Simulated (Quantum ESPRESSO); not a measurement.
# NiC2S2N2: parallel and opposed starts, part 3 of 3

Does NiC2S2N2 prefer parallel or opposed moments, or none?

Quantum ESPRESSO 7.5; PBE with U = 6 eV on Ni d (ortho-atomic projectors); plane waves with GBRV 1.5 PBE potentials, no spin-orbit coupling.

So far, absolute magnetization (μB): step 2 (run 1 (ferro +)) 2.13.

**5. Run 4 (antiferro q=(0,0,1/2) +−)**

The cell is doubled to 14 atoms to hold this order.

The input, pw.in:

```
&CONTROL
  calculation = 'scf'
  prefix = 'pwscf'
  outdir = './tmp'
  pseudo_dir = './pseudo'
  disk_io = 'nowf'
/
&SYSTEM
  ibrav = 0
  celldm(1) = 8
  nat = 14
  ntyp = 5
  ecutwfc = 40
  ecutrho = 280
  nbnd = 64
  occupations = 'smearing'
  smearing = 'fd'
  degauss = 0.00367493
  nspin = 2
  starting_magnetization(1) = 0.1111
  starting_magnetization(2) = -0.1111
  starting_magnetization(3) = 0
  starting_magnetization(4) = 0
  starting_magnetization(5) = 0
/
&ELECTRONS
  conv_thr = 2.8d-08
  electron_maxstep = 150
  mixing_beta = 0.3
/
ATOMIC_SPECIES
Ni1    58.6934 ni_pbe_v1.4.uspp.F.UPF
Ni2    58.6934 ni_pbe_v1.4.uspp.F.UPF
C      12.0110 c_pbe_v1.2.uspp.F.UPF
S      32.0600 s_pbe_v1.4.uspp.F.UPF
N      14.0070 n_pbe_v1.2.uspp.F.UPF
CELL_PARAMETERS alat
   1.2409595244652   -0.4274194359467    0.0000000000000
   1.2409595244652    0.4274194359467    0.0000000000000
  -0.8759016103680    0.0000000000000    2.7764841836591
ATOMIC_POSITIONS crystal
Ni1     0.0000000000    0.0000000000    0.0000000000
Ni2     0.0000000000    0.0000000000    0.5000000000
C       0.7633000000    0.7633000000    0.1043000000
C       0.7633000000    0.7633000000    0.6043000000
C       0.2367000000    0.2367000000    0.3957000000
C       0.2367000000    0.2367000000    0.8957000000
S       0.6222000000    0.6222000000    0.1271500000
S       0.6222000000    0.6222000000    0.6271500000
S       0.3778000000    0.3778000000    0.3728500000
S       0.3778000000    0.3778000000    0.8728500000
N       0.8675000000    0.8675000000    0.0849500000
N       0.8675000000    0.8675000000    0.5849500000
N       0.1325000000    0.1325000000    0.4150500000
N       0.1325000000    0.1325000000    0.9150500000
K_POINTS automatic
8 8 2 0 0 0
HUBBARD {ortho-atomic}
U Ni1-3d 6.0000
U Ni2-3d 6.0000
```

Run with:

```console
OMP_NUM_THREADS=1 mpirun -n 4 pw.x -nk 4 -in pw.in > pw.out
```

What it wrote:

```text
     [... lines left out ...]
Program PWSCF v.7.5 starts
     [... lines left out ...]
     number of atoms/cell      =           14
     [... lines left out ...]
     number of electrons       =        96.00
     number of Kohn-Sham states=           64
     kinetic-energy cutoff     =      40.0000  Ry
     charge density cutoff     =     280.0000  Ry
     scf convergence threshold =      2.8E-08
     [... lines left out ...]
      4 Sym. Ops., with inversion, found
     [... lines left out ...]
     number of k points=    42  Fermi-Dirac smearing, width (Ry)=  0.0037
     [... lines left out ...]
     iteration # 23     ecut=    40.00 Ry     beta= 0.30
     [... lines left out ...]
     Magnetic moment per site  (integrated on atomic sphere of radius R)
     atom   1 (R=0.193)  charge= 15.3648  magn=  1.5611
     atom   2 (R=0.193)  charge= 15.3663  magn= -1.5612
     atom   3 (R=0.116)  charge=  1.1025  magn= -0.0024
     atom   4 (R=0.116)  charge=  1.1022  magn=  0.0024
     atom   5 (R=0.116)  charge=  1.1022  magn=  0.0024
     atom   6 (R=0.116)  charge=  1.1025  magn= -0.0024
     atom   7 (R=0.155)  charge=  1.6017  magn=  0.0358
     atom   8 (R=0.155)  charge=  1.6022  magn= -0.0358
     atom   9 (R=0.155)  charge=  1.6022  magn= -0.0358
     atom  10 (R=0.155)  charge=  1.6017  magn=  0.0358
     atom  11 (R=0.116)  charge=  1.8916  magn=  0.0397
     atom  12 (R=0.116)  charge=  1.8918  magn= -0.0397
     atom  13 (R=0.116)  charge=  1.8918  magn= -0.0397
     atom  14 (R=0.116)  charge=  1.8916  magn=  0.0397
     [... lines left out ...]
     Tr[ns(  1)] (up, down, total) =   4.94815  3.35514  8.30330
     [... lines left out ...]
     Tr[ns(  2)] (up, down, total) =   3.35514  4.94815  8.30330
     [... lines left out ...]
     the Fermi energy is     4.8920 ev
!    total energy              =    -908.94670286 Ry
     estimated scf accuracy    <       0.00000001 Ry
     smearing contrib. (-TS)   =      -0.00000000 Ry
     [... lines left out ...]
     total magnetization       =    -0.00 Bohr mag/cell
     absolute magnetization    =     4.24 Bohr mag/cell
     convergence has been achieved in  23 iterations
```

Wall time 3.3 min (4 MPI ranks of AMD EPYC 9R45, shared host); peak memory 1.7 GiB; 13 min of CPU time.

This step gave:

```yaml
smearing_term_ts: 2.09e-9 eV
magnetization: 0 μB
absolute_magnetization: 4.239 μB
final_state: antiferromagnetic
largest_moment: 1.561 μB
```

**6. Start 5: no spin polarisation**

The input, pw.in:

```
&CONTROL
  calculation = 'scf'
  prefix = 'pwscf'
  outdir = './tmp'
  pseudo_dir = './pseudo'
  disk_io = 'nowf'
/
&SYSTEM
  ibrav = 0
  celldm(1) = 8
  nat = 7
  ntyp = 4
  ecutwfc = 40
  ecutrho = 280
  nbnd = 34
  occupations = 'smearing'
  smearing = 'fd'
  degauss = 0.00367493
/
&ELECTRONS
  conv_thr = 1.4d-08
  electron_maxstep = 150
  mixing_beta = 0.3
/
ATOMIC_SPECIES
Ni     58.6934 ni_pbe_v1.4.uspp.F.UPF
C      12.0110 c_pbe_v1.2.uspp.F.UPF
S      32.0600 s_pbe_v1.4.uspp.F.UPF
N      14.0070 n_pbe_v1.2.uspp.F.UPF
CELL_PARAMETERS alat
   1.2409595244652   -0.4274194359467    0.0000000000000
   1.2409595244652    0.4274194359467    0.0000000000000
  -0.4379508051840    0.0000000000000    1.3882420918295
ATOMIC_POSITIONS crystal
Ni      0.0000000000    0.0000000000    0.0000000000
C       0.7633000000    0.7633000000    0.2086000000
C       0.2367000000    0.2367000000    0.7914000000
S       0.6222000000    0.6222000000    0.2543000000
S       0.3778000000    0.3778000000    0.7457000000
N       0.8675000000    0.8675000000    0.1699000000
N       0.1325000000    0.1325000000    0.8301000000
K_POINTS automatic
8 8 4 0 0 0
HUBBARD {ortho-atomic}
U Ni-3d 6.0000
```

What it wrote:

```text
     [... lines left out ...]
Program PWSCF v.7.5 starts
     [... lines left out ...]
     number of atoms/cell      =            7
     [... lines left out ...]
     number of electrons       =        48.00
     number of Kohn-Sham states=           34
     kinetic-energy cutoff     =      40.0000  Ry
     charge density cutoff     =     280.0000  Ry
     scf convergence threshold =      1.4E-08
     [... lines left out ...]
      4 Sym. Ops., with inversion, found
     [... lines left out ...]
     number of k points=    78  Fermi-Dirac smearing, width (Ry)=  0.0037
     [... lines left out ...]
     iteration # 17     ecut=    40.00 Ry     beta= 0.30
     [... lines left out ...]
     Tr[ns(  1)] =   8.50579
     [... lines left out ...]
     the Fermi energy is     4.5731 ev
!    total energy              =    -454.39265456 Ry
     estimated scf accuracy    <          6.5E-09 Ry
     smearing contrib. (-TS)   =      -0.00007638 Ry
     [... lines left out ...]
     convergence has been achieved in  17 iterations
```

Run time: 32 s. Hardware: 4 MPI ranks; peak memory 0.63 GiB.

Numbers from this step:

```yaml
smearing_term_ts: 0.001039 eV
final_state: non-magnetic (no spin polarisation)
```

**7. The states side by side**

An order is kept where moments of 0.15 μB or more survive with the typed signs; meshes match where a doubled cell samples the same k points as the first cell.

Orders:

```
                     start        final state  typed order kept  energy over the lowest (meV a seeded atom)  largest site moment (μB)  net moment (μB a cell of the first run)  mesh matched  CPU time (s)
                   ferro +      ferromagnetic               yes                                       1.796                     1.562                                        2           yes         277.8
  antiferro q=(0,1/2,0) +-  antiferromagnetic               yes                                       9.769                     1.561                                        0           yes          1197
antiferro q=(1/2,1/2,0) +-  antiferromagnetic               yes                                       2.114                     1.555                                        0           yes          1022
  antiferro q=(0,0,1/2) +-  antiferromagnetic               yes                                           0                     1.561                                        0           yes         791.5
      no spin polarisation       non-magnetic                 -                                        1098                         0                                        0           yes         126.3
```

**8. Occupations of the corrected shells in the lowest state**

Occupations of the Hubbard shells:

```csv
block,type,shell,spin,electrons,occupation numbers
1,Ni1,3d,up,4.948,0.983 0.988 0.991 0.992 0.993
1,Ni1,3d,down,3.355,0.190 0.219 0.978 0.981 0.988
2,Ni2,3d,up,3.355,0.190 0.219 0.978 0.981 0.988
2,Ni2,3d,down,4.948,0.983 0.988 0.991 0.992 0.993
```

**9. What came out**

```
lowest state found                       : antiferromagnetic (from antiferro q=(0,0,1/2) +-)
largest site moment                      : 1.56 μB
next state with moments                  : ferromagnetic, 1.80 meV a seeded atom higher
state without moments (under the same U) : 1098 meV a seeded atom higher
```

In words: The two lowest states lie so close that the mesh, the smearing, the functional or spin–orbit coupling could swap them. Under a U the spinless run pays the Hubbard penalty of a partly filled shell, so its energy overstates what forming the moments gains. This is the lowest of 5 collinear or spinless starts, no proof of the ground state.

[Logs and program files are shortened in this print: banners, set-up blocks, solver, clock and traceback lines can be left out without a mark of their own.]

[Logs are printed without paths, hosts, clocks, repeated set-up lines and the standing remarks that a program may print on its own settings, such as how far it seeks lower states.]

[Hosts, paths, dates, database ids (printed as entryN), source tags and the programs' standing remarks are cut or masked in the printed files.]

[Where a cell is said to come from a database of computed structures, the database is the Materials Project.]
